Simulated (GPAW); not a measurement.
# A resonance of the S K edge of BaS (Fm-3m) against bond length

The cell was scaled uniformly, with the atoms at fixed fractional places, and the S K spectrum of atom 2 (6 Ba at 3.19 Å (octahedral, site symmetry m-3m) at V × 1) was computed each time (GPAW, PBE, full core hole (charged cell), 8-atom cell with 6.4 Å between holes, 4×4×4 k points, dipole transitions, Gaussian full width 0.9 eV up to 4 eV, rising linearly to 3.5 eV at 25 eV). One of the maxima over 12 eV that can be followed through the series is drawn at random; its energy counts from each run's own zero, the lowest empty level, and is refined by a parabola through three grid points.

| volume | nearest distance R (Å) | maximum (eV) |
| --- | --- | --- |
| V × 0.91 | 3.095 | 17.22 |
| V × 0.94 | 3.129 | 16.65 |
| V × 0.97 | 3.161 | 16.11 |
| V × 1 | 3.194 | ? |

A scattering resonance should follow E = a + b/R². Fit this to the given rows and predict the maximum at V × 1.

With x = 1/R²: 0.10439, 0.10214 and 0.10008 Å⁻², mean 0.10220; the mean of E is 16.660 eV. Σ(x − x̄)(E − Ē) = 0.002393 and Σ(x − x̄)² = 9.294e-06, so b = 257.5 eV Å² and a = 16.660 − 257.5 × 0.10220 = -9.65 eV. The line passes the given rows within 0.01 eV. At R = 3.194 Å, x = 0.09802 and E = 15.58 eV. The run gives 15.61 eV: the extrapolation misses by -0.03 eV, against a total move of 1.61 eV over the series. The offset a shouldn't be read as the rule's energy origin: the zero itself moves with volume. Over so small a range of R any smooth trend fits this form. The holes are only 6.4 Å apart, so the shape is probably not converged with cell size; no larger cell was run here. The mesh is coarse (0.25 Å⁻¹ between points), so small maxima may be mesh ripples.

Measured cost of this study's runs, whether or not they are used above (GPAW, PBE, BaS, cutoff 430 eV), all on 2 MPI ranks of Arm Neoverse V1, shared host:

| run | atoms | k-mesh | spectrum's k-mesh | empty bands | core hole | wall time |
| --- | --- | --- | --- | --- | --- | --- |
| SCF | 2 | 7×7×7 | – | – | – | 7.9 s |
| core-level spectrum | 8 | 3×3×3 | 4×4×4 | 158 | FCH | 2.6 min |
| core-level spectrum | 8 | 3×3×3 | 4×4×4 | 144 | FCH | 2.4 min |
| core-level spectrum | 8 | 3×3×3 | 4×4×4 | 148 | FCH | 2.5 min |
| core-level spectrum | 8 | 3×3×3 | 4×4×4 | 153 | FCH | 2.5 min |

[Hosts, paths, dates, database ids (printed as entryN), source tags and the programs' standing remarks are cut or masked in the printed files.]

[Lists of maxima count a maximum above −3 eV only where it reaches 4 % of the highest in the window and stands out from its surroundings by 2 % of it (1.5 % where it reaches 55 %); shoulders and weaker maxima are passed over, and of the rest the first, up to two pre-edge ones and the few strongest are named.]
